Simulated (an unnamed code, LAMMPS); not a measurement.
## Liquid Si at 1770 K (96 atoms): a reference run and its variants

Density of this cell: 2.57 g/cm³. The cell holds 96 atoms: 96 Si. Its edges and angles: a = 12.032 Å, b = 12.032 Å, c = 12.032 Å, α = 90.0°, β = 90.0°, γ = 90.0°. 96 atoms (96 Si) placed at random at 2.57 g/cm³, melted at 2500 K for 20 ps at fixed volume with the modified Tersoff potential (Kumagai, Izumi, Hara and Sakai, Comput. Mater. Sci. 39, 457 (2007)). Snapshot at the end of a hold of 20 ps at 1770 K and fixed volume.

Geometry: as built.

Reference run: Kohn-Sham DFT, PBE, PAW (set soft_2), plane waves (unnamed code), cutoff 420 eV, Γ point, gaussian smearing of 0.025 eV.

```
r.m.s. force component                           : 0.7669 eV/Å
pressure                                         : 0.3992 GPa
spacing of highest filled and lowest empty level : 0.012 eV
SCF cycles                                       : 10
time                                             : 4.2 min on 4 threads of Arm Neoverse V2, shared host
```

**Question.** The same geometry is run again with each of these changes. How far do the results move, and how long does each run take?
- k-mesh 2×2×2
- support functions low
- own harder PAW set (460 eV)
- basis.ecutwfc = "400 eV"

Each row is set against the plane-wave reference (Kohn-Sham DFT, PBE, PAW (set soft_2), plane waves; r.m.s. force component 0.767 eV/Å). Energies are set beside the reference only for runs with its functional, potentials and electron count. Times are for 4 threads of Arm Neoverse V2, shared host. The reference's time includes Bader charges and grids, which some other runs skip.

```csv
run,"Δ force, r.m.s. (meV/Å)",share of r.m.s. force (%),Δ energy (meV/atom),Δ pressure (GPa),cycles,time,host memory (GiB)
reference,-,-,-,-,10,4.2 min,1.7
k-mesh 2×2×2,156,20.3,19.5,0.126,8,3.2 min,5.9
support functions low,0.687,0.0895,-0.309,0.0128,9,50 s,1.9
own harder PAW set (460 eV),1.21,0.158,-,0.0287,12,22 s,1.9
basis.ecutwfc = "400 eV",0.19,0.0248,0.312,0.0023,10,15 s,1.6
```

The change to own harder PAW set (460 eV) moves the forces by 1.2 meV/Å r.m.s. (0.16 %). Among numerical settings the force difference runs from 0.19 meV/Å (basis.ecutwfc = "400 eV") to 156 meV/Å (k-mesh 2×2×2). The tighter setting k-mesh 2×2×2 moves forces by 20 %, so the reference isn't converged in that respect. Differences between support functions and plane waves include what basis error the plane-wave run still has. 

[Logs are printed without paths, hosts, clocks, repeated set-up lines and the standing remarks that a program may print on its own settings, such as how far it seeks lower states.]

[Hosts, paths, dates, database ids (printed as entryN), source tags and the programs' standing remarks are cut or masked in the printed files.]
